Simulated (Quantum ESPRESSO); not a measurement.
# The (001) face of LiPb (slab Li3Pb2): surface electronic structure, part 5 of 7

Aim: the bands that angle-resolved photoemission would see on the (001) face of LiPb (slab Li3Pb2), and the vacuum level. Spin–orbit coupling is left out of the bands unless a step names it.

Quantum ESPRESSO 7.5; DFT, LDA, plane waves, ultrasoft GBRV pseudopotentials, scalar-relativistic.

So far, work function, upper face (eV): step 5 (planar potential and vacuum level) 3.04.

**7. Bands by layer**

The input, bands.in:

```
&control
  calculation = 'bands'
  prefix = 'pes'
  outdir = './tmp'
  pseudo_dir = './pp'
  verbosity = 'high'
/
&system
  ibrav = 0
  nat = 5
  ntyp = 2
  ecutwfc = 40.0
  ecutrho = 200.0
  occupations = 'smearing'
  nbnd = 27
  smearing = 'fd'
  degauss = 0.00367
/
&electrons
  conv_thr = 3e-08
  mixing_beta = 0.3
  electron_maxstep = 120
  mixing_mode = 'local-TF'
  diago_full_acc = .true.
/
ATOMIC_SPECIES
Li 6.9400 li_lda_v1.4.uspp.F.UPF
Pb 207.2000 pb_lda_v1.uspp.F.UPF
CELL_PARAMETERS angstrom
 3.541842850 0.000000000 0.000000000
 0.000000000 3.541842850 0.000000000
 0.000000000 0.000000000 23.083684530
ATOMIC_POSITIONS crystal
Li 0.500000000 0.500000000 0.630803620
Pb 1.000000000 1.000000000 0.570350260
Li 0.500000000 0.500000000 0.500000000
Pb 1.000000000 1.000000000 0.429649740
Li 0.500000000 0.500000000 0.369196380
K_POINTS crystal
48
 0.50000000 0.50000000 0.00000000 1
 0.47500000 0.47500000 0.00000000 1
 0.45000000 0.45000000 0.00000000 1
 0.42500000 0.42500000 0.00000000 1
 0.40000000 0.40000000 0.00000000 1
 0.37500000 0.37500000 0.00000000 1
 ! [... 40 more points ...]
 0.50000000 0.42857143 0.00000000 1
 0.50000000 0.46428571 0.00000000 1
```

Command:

```console
$ OMP_NUM_THREADS=1 mpirun -n 4 pw.x -nk 4 -in bands.in > bands.out
```

Log:

```text
[banner, memory and clock lines left out]
Program PWSCF v.7.5 starts

          URL

     Atomic positions and unit cell read from directory:
     ./tmp/pes.save/

     Message from routine setup:
     using ibrav=0 with symmetry is DISCOURAGED, use correct ibrav instead

     G-vector sticks info

     bravais-lattice index     =            0
     lattice parameter (alat)  =       6.6931  a.u.
     unit-cell volume          =    1954.1608 (a.u.)^3
     number of atoms/cell      =            5
     number of atomic types    =            2
     number of electrons       =        37.00
     number of Kohn-Sham states=           27
     kinetic-energy cutoff     =      40.0000  Ry
     charge density cutoff     =     200.0000  Ry
     Exchange-correlation= SLA  PZ   NOGX NOGC
                           (   1   1   0   0   0   0   0)

     celldm(1)=   6.693113  celldm(2)=   0.000000  celldm(3)=   0.000000
     celldm(4)=   0.000000  celldm(5)=   0.000000  celldm(6)=   0.000000

     crystal axes: (cart. coord. in units of alat)
               a(1) = (   1.000000   0.000000   0.000000 )
               a(2) = (   0.000000   1.000000   0.000000 )
               a(3) = (   0.000000   0.000000   6.517422 )

     reciprocal axes: (cart. coord. in units 2 pi/alat)
               b(1) = (  1.000000  0.000000  0.000000 )
               b(2) = (  0.000000  1.000000  0.000000 )
               b(3) = (  0.000000  0.000000  0.153435 )

     PseudoPot. # 1 for Li read from file:
     ./pp/li_lda_v1.4.uspp.F.UPF
     Pseudo is Ultrasoft, Zval =  3.0
     Generated by new atomic code, or converted to UPF format
     Using radial grid of  751 points,  5 beta functions with:
                l(1) =   0
                l(2) =   0
                l(3) =   0
[...]
Q(r) pseudized with 10 coefficients,  rinner =    1.150   1.150   1.150

     PseudoPot. # 2 for Pb read from file:
     ./pp/pb_lda_v1.uspp.F.UPF
     Pseudo is Ultrasoft + core correction, Zval = 14.0
     Generated by new atomic code, or converted to UPF format
     Using radial grid of  899 points,  6 beta functions with:
[...]
l(5) =   2
                l(6) =   2
     Q(r) pseudized with  6 coefficients,  rinner =    1.000   1.000   1.000
                                                       1.000   1.000

     atomic species   valence    mass     pseudopotential
     Li                3.00     6.94000     Li( 1.00)
     Pb               14.00   207.20000     Pb( 1.00)

     16 Sym. Ops., with inversion, found

                                    s                        frac. trans.

      isym =  1     identity

 cryst.   s( 1) = (     1          0          0      )
                  (     0          1          0      )
                  (     0          0          1      )

 cart.    s( 1) = (  1.0000000  0.0000000  0.0000000 )
[...]
( -1.0000000  0.0000000  0.0000000 )
                  (  0.0000000  0.0000000 -1.0000000 )

   Cartesian axes

     site n.     atom                  positions (alat units)
         1        Li     tau(   1) = (   0.5000000   0.5000000   4.1112134  )
         2        Pb     tau(   2) = (   1.0000000   1.0000000   3.7172133  )
         3        Li     tau(   3) = (   0.5000000   0.5000000   3.2587110  )
         4        Pb     tau(   4) = (   1.0000000   1.0000000   2.8002087  )
         5        Li     tau(   5) = (   0.5000000   0.5000000   2.4062086  )

   Crystallographic axes

     site n.     atom                  positions (cryst. coord.)
         1        Li     tau(   1) = (  0.5000000  0.5000000  0.6308036  )
         2        Pb     tau(   2) = (  1.0000000  1.0000000  0.5703503  )
         3        Li     tau(   3) = (  0.5000000  0.5000000  0.5000000  )
         4        Pb     tau(   4) = (  1.0000000  1.0000000  0.4296497  )
         5        Li     tau(   5) = (  0.5000000  0.5000000  0.3691964  )

     number of k points=    48  Fermi-Dirac smearing, width (Ry)=  0.0037
                       cart. coord. in units 2pi/alat
        k(    1) = (   0.5000000   0.5000000   0.0000000), wk =   0.0416667
        k(    2) = (   0.4750000   0.4750000   0.0000000), wk =   0.0416667
        k(    3) = (   0.4500000   0.4500000   0.0000000), wk =   0.0416667
[...]
cryst. coord.
[...]
k(   47) = (   0.5000000   0.4285714   0.0000000), wk =   0.0416667
        k(   48) = (   0.5000000   0.4642857   0.0000000), wk =   0.0416667

     Dense  grid:    93241 G-vectors     FFT dimensions: (  32,  32, 200)

     Smooth grid:    66863 G-vectors     FFT dimensions: (  27,  27, 180)

     Dynamical RAM for                 wfc:       3.44 MB

     Dynamical RAM for     wfc (w. buffer):       3.44 MB

     Dynamical RAM for           str. fact:       2.85 MB

     Dynamical RAM for           local pot:       0.00 MB

     Dynamical RAM for          nlocal pot:       8.02 MB

     Dynamical RAM for                qrad:       2.27 MB

     Dynamical RAM for          rho,v,vnew:       8.96 MB

     Dynamical RAM for           G-vectors:       5.85 MB

     Dynamical RAM for          h,s,v(r/c):       0.13 MB

     Dynamical RAM for          <psi|beta>:       0.03 MB

     Dynamical RAM for                 psi:       6.88 MB

     Dynamical RAM for                hpsi:       6.88 MB

     Dynamical RAM for                spsi:       6.88 MB

     Dynamical RAM for      wfcinit/wfcrot:       6.90 MB

     Dynamical RAM for           addusdens:      68.29 MB

     Check: negative core charge=   -0.000006

     The potential is recalculated from file :
     ./tmp/pes.save/charge-density

     negative rho (up, down):  3.409E-02 0.000E+00
     Starting wfcs are   33 randomized atomic wfcs

     Band Structure Calculation
     Davidson diagonalization with overlap

     Computing kpt #:     1  of    12 on this pool

     Computing kpt #:     2  of    12 on this pool

     Computing kpt #:     3  of    12 on this pool
     c_bands:  2 eigenvalues not converged
MPI_ABORT was invoked on rank 1 in communicator MPI_COMM_WORLD
  Errorcode: 1

NOTE: invoking MPI_ABORT causes Open MPI to kill all MPI processes.
You may or may not see output from other processes, depending on
exactly when Open MPI kills them.

"abort". This may have caused other processes in the application to be
terminated by signals sent by prterun (as reported here).
```

Wall time 12 s (4 MPI ranks of AMD EPYC 9R45, shared host).

The run ended with an error.

[end of part 5 of 7]

[Logs are printed without paths, hosts, clocks, repeated set-up lines and the standing remarks that a program may print on its own settings, such as how far it seeks lower states.]

[Hosts, paths, dates, database ids (printed as entryN), source tags and the programs' standing remarks are cut or masked in the printed files.]

[Maps of the electrostatic potential energy from the unnamed code leave out the sawtooth potential of an applied field or a dipole correction, so their vacuum need not be flat; work functions include it.]
